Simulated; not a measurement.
## Formation energy and levels of the substitutional impurity Sn_Si in Si (Fd-3m)

Charge states of Sn_Si in Si (Fd-3m), set against the band edges. Model: a cell of 54 host atoms with 1 Si taken out and 1 Sn put in.

Calculated with an electronic-structure code; place-levels on r2SCAN runs: charge-transition levels and formation energies with image-charge correction and potential alignment at the atomic sites.

Experimental background.

For Si, diamond cubic (unstructured n-type silicon wafer, reference for black silicon, 300 K), “Enhanced near-infrared absorber: two-step fabricated structured black silicon and its device application” (2018, pmc:6179974) gives, by absorptance spectroscopy with Tauc analysis: band gap (indirect optical gap from Tauc plot of Kubelka-Munk function) 1.12 eV [Extrapolated Tauc tangent of Kubelka-Munk function at room temperature; phonon-assisted …].

### Step 1. The starting structure

The cell holds 54 atoms: 53 Si and 1 Sn. Its edges and angles: a = 11.548 Å, b = 11.548 Å, c = 11.548 Å, α = 60.0°, β = 60.0°, γ = 60.0°. It derives from Si (space group Fd-3m). Nearest the centre at fractional (0.500, 0.500, 0.500): Sn28 at 0.00 Å, Si21 at 2.36 Å, Si9 at 2.36 Å, Si25 at 2.36 Å, Si27 at 2.36 Å, Si22 at 3.85 Å, Si10 at 3.85 Å, Si26 at 3.85 Å.

Structure file:

```xyz
54
Lattice="0.0000 8.1656 8.1656 8.1656 0.0000 8.1656 8.1656 8.1656 0.0000" Properties=species:S:1:pos:R:3 pbc="T T T"
Si    4.0828    4.0828    4.0828
Si    2.7219    2.7219    2.7219
Si    6.8046    6.8046    4.0828
Si    5.4437    5.4437    2.7219
Si    9.5265    9.5265    4.0828
Si    8.1656    8.1656    2.7219
Si    6.8046    4.0828    6.8046
Si    5.4437    2.7219    5.4437
Si    9.5265    6.8046    6.8046
Si    8.1656    5.4437    5.4437
Si   12.2483    9.5265    6.8046
Si   10.8874    8.1656    5.4437
Si    9.5265    4.0828    9.5265
Si    8.1656    2.7219    8.1656
Si   12.2483    6.8046    9.5265
Si   10.8874    5.4437    8.1656
Si   14.9702    9.5265    9.5265
Si   13.6093    8.1656    8.1656
Si    4.0828    6.8046    6.8046
Si    2.7219    5.4437    5.4437
Si    6.8046    9.5265    6.8046
Si    5.4437    8.1656    5.4437
Si    9.5265   12.2483    6.8046
Si    8.1656   10.8874    5.4437
Si    6.8046    6.8046    9.5265
Si    5.4437    5.4437    8.1656
Si    9.5265    9.5265    9.5265
Sn    8.1656    8.1656    8.1656
Si   12.2483   12.2483    9.5265
Si   10.8874   10.8874    8.1656
Si    9.5265    6.8046   12.2483
Si    8.1656    5.4437   10.8874
Si   12.2483    9.5265   12.2483
Si   10.8874    8.1656   10.8874
Si   14.9702   12.2483   12.2483
Si   13.6093   10.8874   10.8874
Si    4.0828    9.5265    9.5265
Si    2.7219    8.1656    8.1656
Si    6.8046   12.2483    9.5265
Si    5.4437   10.8874    8.1656
Si    9.5265   14.9702    9.5265
Si    8.1656   13.6093    8.1656
Si    6.8046    9.5265   12.2483
Si    5.4437    8.1656   10.8874
Si    9.5265   12.2483   12.2483
Si    8.1656   10.8874   10.8874
Si   12.2483   14.9702   12.2483
Si   10.8874   13.6093   10.8874
Si    9.5265    9.5265   14.9702
Si    8.1656    8.1656   13.6093
Si   12.2483   12.2483   14.9702
Si   10.8874   10.8874   13.6093
Si   14.9702   14.9702   14.9702
Si   13.6093   13.6093   13.6093
```

Screening for the image-charge correction: ε∞ = 13.31, ε0 = 13.31, computed on the host (DFPT, PBEsol).

The cell's shortest repeat is 11.5 Å.

### Step 2. What was run first

A transition level is the Fermi level at which two charge states cost the same, so each charge needs its own total energy, at its own relaxed structure.

Random displacements of about 0.08 Å break the site symmetry at the start, so that the relaxation can reach a distorted minimum if there is one. Forces are taken at the zone centre alone. The cell holds 1 electron more than the neutral one, with a uniform background that keeps it neutral on the whole. The electron count is odd, so at least one spin is unpaired; this run locks the moment at 1 μB.

One state's input; the others differ in charge, spin, start and seed, and in occupations where the table says so.

The input, qm1_M1.relax/input.yaml:

```yaml
crystal:
  lattice:
    - [0.0, 2.7218512, 2.7218512]
    - [2.7218512, 0.0, 2.7218512]
    - [2.7218512, 2.7218512, 0.0]
  atoms:
    - { symbol: Si, position: [0.75, 0.75, 0.75] }
    - { symbol: Si, position: [0.5, 0.5, 0.5] }
  supercell: [3, 3, 3]
  defects: [{ substitution: { at: 27, symbol: Sn } }]
total_charge: -1
basis:
  ecutwfc: 500
  xc_grid: 2
hamiltonian:
  xc: r2scan
kpoints:
  mp_grid: { grid: [1, 1, 1] }
magnetization:
  spin_polarized: true
  initial_magnetization: 1
  spin_locking: { lock_magnetization: hard }
scf:
  occupations: { method: fixed }
  max_iter: 80
output:
  forces: true
  charged_corrections: { epsilon: 13.31, static_epsilon: 13.31 }
relax:
  f_tol: 0.02
  max_steps: 80
  random_displacement: { amplitude: 0.08, seed: 3289 }
checkpoint:
  write: "../qm1_M1.relax.run"
  compress: false
  write_wavefunctions: true
  write_every: 100000
```

Launch:

```sh
dft run input.yaml --threads 4 --pin off --max-ram 6594MiB --backend cpu --events-out ev --progress --plain --runs-dir out
```

The relaxed structure is kept and the sampling changed to a 2×2×2 shifted mesh.

The run of this state that the levels use, under r2SCAN:

The input, qm1_M1.point/input.yaml:

```yaml
crystal:
  checkpoint: "../qm1_M1.relax.run"
  host: checkpoint
total_charge: -1
basis:
  ecutwfc: 500
  xc_grid: 2
hamiltonian:
  xc: r2scan
kpoints:
  mp_grid: { grid: [2, 2, 2], shift: [0.5, 0.5, 0.5] }
magnetization:
  spin_polarized: true
  initial_magnetization: 1
  spin_locking: { lock_magnetization: hard }
scf:
  occupations: { method: fermi_dirac, width: 0.01 }
  max_iter: 80
output:
  forces: true
  eigenvalues: true
  charged_corrections:
    epsilon: 13.31
    static_epsilon: 13.31
    defect_position: [0.5, 0.5, 0.5]
  eigenstates: { localisation: true }
  populations: true
  efg: {}
  band_densities: [{ bands: [v1, v1] }, { bands: [c1, c1] }]
  write_density: true
  write_potential: true
  volumetric_format: npy
  elf: true
checkpoint:
  read: "../qm1_M1.relax.run"
  write: "../qm1_M1.point.run"
  compress: false
  write_wavefunctions: false
  write_every: 100000
```

Relaxations under r2SCAN at the zone centre alone; times on 4 threads of Arm Neoverse V2, shared host:

```
charge  moment (μB)  occupations    outcome  steps  largest displacement against the far atoms (Å)     time
    −1            1        fixed  converged      4                                            0.16  1.8 min
     0            0        fixed  converged      4                                            0.15     40 s
    +1            1        fixed  converged      6                                            0.17  2.6 min
```

Single points under r2SCAN at a 2×2×2 shifted mesh; times on 4 threads of Arm Neoverse V2, shared host:

```
charge  moment (μB)  occupations    outcome     time
    −1            1  fermi-dirac  converged  4.2 min
     0            0  fermi-dirac  converged     93 s
    +1            1  fermi-dirac  converged  3.6 min
```

Distances (Å) from Sn28 to the nearest atoms after relaxation with r2SCAN:

```
charge  moment (μB)       1.       2.       3.       4.       5.       6.
    −1            1  Si 2.52  Si 2.52  Si 2.52  Si 2.52  Si 3.87  Si 3.87
     0            0  Si 2.51  Si 2.51  Si 2.51  Si 2.51  Si 3.88  Si 3.88
    +1            1  Si 2.51  Si 2.51  Si 2.51  Si 2.54  Si 3.87  Si 3.87
```

### Step 3. Levels against the band edges, r2SCAN

A charged cell interacts with its images and the background, and its potential has another zero than the host's. place-levels removes the first by a point-charge model, screened by the static dielectric constant since the ions have relaxed around the charge, and the second by comparing potentials at atoms far from the defect.

The host is a run of the defect-free crystal in the same cutoffs, grids and k-points, so that basis and sampling errors cancel in part in the differences. The host is run in a cell of 2 atoms on a matching mesh. Its band edges are searched through the zone by a band path, so the gap is smaller than, or equal to, that on the mesh. Chemical potentials are energies per atom of Si (diamond) and Sn (alpha-Sn (diamond)), run with the same functional and cutoff.

The input, levels.point.yaml:

```yaml
host:
  run: host.point.run
states: [qm1_M1.point.run, q0.point.run, qp1_M1.point.run]
geometry_from:
  qm1_M1.point.run: qm1_M1.relax.run
  q0.point.run: q0.relax.run
  qp1_M1.point.run: qp1_M1.relax.run
chemical_potentials:
  Si:
    energy: -639.066011
    dataset: "<sha256 of the dataset>"
  Sn:
    energy: -6038.638927
    dataset: "<sha256 of the dataset>"
```

Launch:

```sh
dft place-levels levels.point.yaml -- --threads 4 --pin off --max-ram 6594MiB
```

Numbers of over 12 decimals in the logs are rounded to 6 here.

The program printed:

```text
[... repeated set-up lines and file paths are left out, and long positions are rounded to six places ...]
(+1/0) 0.000 eV above the valence edge (-0.297 eV without the band-filling correction), 0.769 eV under the conduction edge
(0/-1) 0.807 eV above the valence edge (+1.089 eV without the band-filling correction), in the conduction band
formation energy of charge +1: +0.727 eV with the Fermi level at the valence edge
formation energy of charge 0: +0.727 eV with the Fermi level at the valence edge
formation energy of charge -1: +1.534 eV with the Fermi level at the valence edge
  edges by r2scan, gap 0.769 eV; the host is sampled to repeats of 23.10 Å
  the defect's cells are sampled to repeats of 23.10 Å, like sampling
  charge +1: -39914.2299 eV with its correction of +0.246 eV, at epsilon 13.31, aligned at sites: +0.0943 eV, mean over 19 atomic sites at or beyond 5.77 Å from the defect at [0.5000, 0.5000, 0.5000], with +0.000000 for the charge's moments and without [...]
  charge 0: +0.000 eV for its dipole among its images, +0.000 omitted
  charge -1: -39901.2774 eV with its correction of -0.060 eV, at epsilon 13.31, aligned at sites: +0.2121 eV, mean over 19 atomic sites at or beyond 5.77 Å from the defect at [0.5000, 0.5000, 0.5000], with +0.000000 for the charge's moments and without [...]
  states[0] (qm1_M1.point.run): levels filled in part (TS 0.001 eV): its energy is of no whole electron's
  of states[2] (qp1_M1.point.run): how wide its charge is, is not read beside other atoms or cores, and a band state would take no correction. [...]
  of states[1] (q0.point.run): its alignment with the host at atomic sites is doubtful: the mean over the far sites moves by +0.0815 eV from their farther parts to their nearer, more than 0.05 eV. [...]
  of states[0] (qm1_M1.point.run): how wide its charge is, is not read beside other atoms or cores, and a band state would take no correction. [...]
```

It took 0.17 s on 4 threads of Arm Neoverse V2, shared host.

Levels between the charges placed, in eV above the valence top:

```
        gap (eV)  (+1/0)  (0/−1)
r2SCAN      0.77    0.00    0.81
```

Corrections by state:

```
charge  moment (μB)  image terms and alignment (eV)  band filling (eV)  ε used  over the lowest of its charge, as the program ranks them, band filling apart (eV)
    +1          1.0                           0.246             -0.297   13.31                                                                              0.000
     0          0.0                           0.000                  -       -                                                                              0.000
    −1          1.0                          -0.060             -0.282   13.31                                                                              0.000
```

From the program's caveats on the states, each cut to its opening words:

- charge +1 (1 μB), −1 (1 μB): how wide its charge is, is not read beside other atoms or cores, and a band state would take no correction
- charge +1 (1 μB): a band-filling correction moves a carrier to the host's band edge, which changes its energy by -0.297 eV
- charge +1 (1 μB): its alignment with the host at atomic sites is doubtful: the mean over the far sites moves by +0.0595 eV from their farther parts to their nearer, more than [...]
- charge +1 (1 μB): its moments are held at its close (magnetization.spin_locking), by a field of 0.113 eV a Bohr magneton, and its energy and levels are of the state that this [...]
- charge +1 (1 μB), −1 (1 μB): flagged: stability check not made
- charge 0: its alignment with the host at atomic sites is doubtful: the mean over the far sites moves by +0.0815 eV from their farther parts to their nearer, more than [...]
- charge −1 (1 μB): a band-filling correction moves a carrier to the host's band edge, which changes its energy by -0.282 eV
- charge −1 (1 μB): its alignment with the host at atomic sites is doubtful: the mean over the far sites moves by +0.0588 eV from their farther parts to their nearer, more than [...]
- charge −1 (1 μB): its moments are held at its close (magnetization.spin_locking), by a field of 0.024 eV a Bohr magneton, and its energy and levels are of the state that this [...]

Formation energies (eV), elemental references (Δμ(Si) = 0.00 eV, Δμ(Sn) = 0.00 eV):

```
charge  Fermi level at the valence top  at the conduction bottom
    +1                            0.73                      1.50
     0                            0.73                      0.73
    −1                            1.53                      0.77
```

### Step 4. Results

```yaml
gap_of_the_host: 0.77 eV (r2SCAN)
level_plus_1_over_0: 0.00 eV above the valence top (-0.30 eV above the valence top without the band-filling term)
level_0_minus_1: 0.81 eV above the valence top, past the conduction bottom (1.09 eV above the valence top without the band-filling term)
lowest_of_the_charges_placed_just_above_the_valence_top_0p02_ev: 0
lowest_of_the_charges_placed_just_below_the_conduction_bottom_0p02_ev: 0
lowest_formation_energy_at_mid_gap_of_the_charges_run_elemental_references: 0.73 eV
```

What this shows: Of the charges placed (−1, 0 and +1), 0 is the lowest from 0.02 eV above the valence top to 0.02 eV below the conduction bottom, a gap of 0.77 eV. States placed: +1 at 1 μB; 0 at 0 μB; −1 at 1 μB. Other spin states or structures, where not listed, weren't placed. The program finds carriers beyond a band edge of the host and adds a band-filling term at charge −1 (-0.28 eV) and +1 (-0.30 eV); steps to such a charge show no bound level, and a defect level inside a band would be read the same way. Sn is taken at its element; compounds, which aren't counted here, bound the chemical potentials and would shift these formation energies. The program doubts the alignment of potentials for at least one state, a sign that the cell is small. Keep in mind: r2SCAN makes the gap too small and tends to spread out bound carriers; spin–orbit coupling, which can matter with heavy atoms, is left out; force components of up to 0.23 eV/Å remain in a run at the final settings.

Calculation against experiment:

| quantity | measured | r2SCAN |
| --- | --- | --- |
| band gap (least gap of the host) (eV) | 1.12 | 0.77 (-0.35 eV) |

Measured values from pmc:6179974 (2018).

**Verdict.** The band gap is off by -0.35 eV: fair agreement. Local and semilocal functionals usually give gaps below the measured ones. An optical gap can lie under the band gap by the exciton's binding. Zero-point and thermal motion shift the measured gap.

[Logs are printed without paths, hosts, clocks, repeated set-up lines and the standing remarks that a program may print on its own settings, such as how far it seeks lower states.]

[Hosts, paths, dates, database ids (printed as entryN), source tags and the programs' standing remarks are cut or masked in the printed files.]

[Where a table of states has a column of steps, it counts the stored structures, which are thinned; the runs took as many ionic steps or more.]

[A defect's name tells the site on which it was built; relaxed atoms can leave that site.]

[For some hosts the program warned that the k-mesh of the response run may be too coarse for force constants and the static dielectric constant; such warnings are not shown here.]
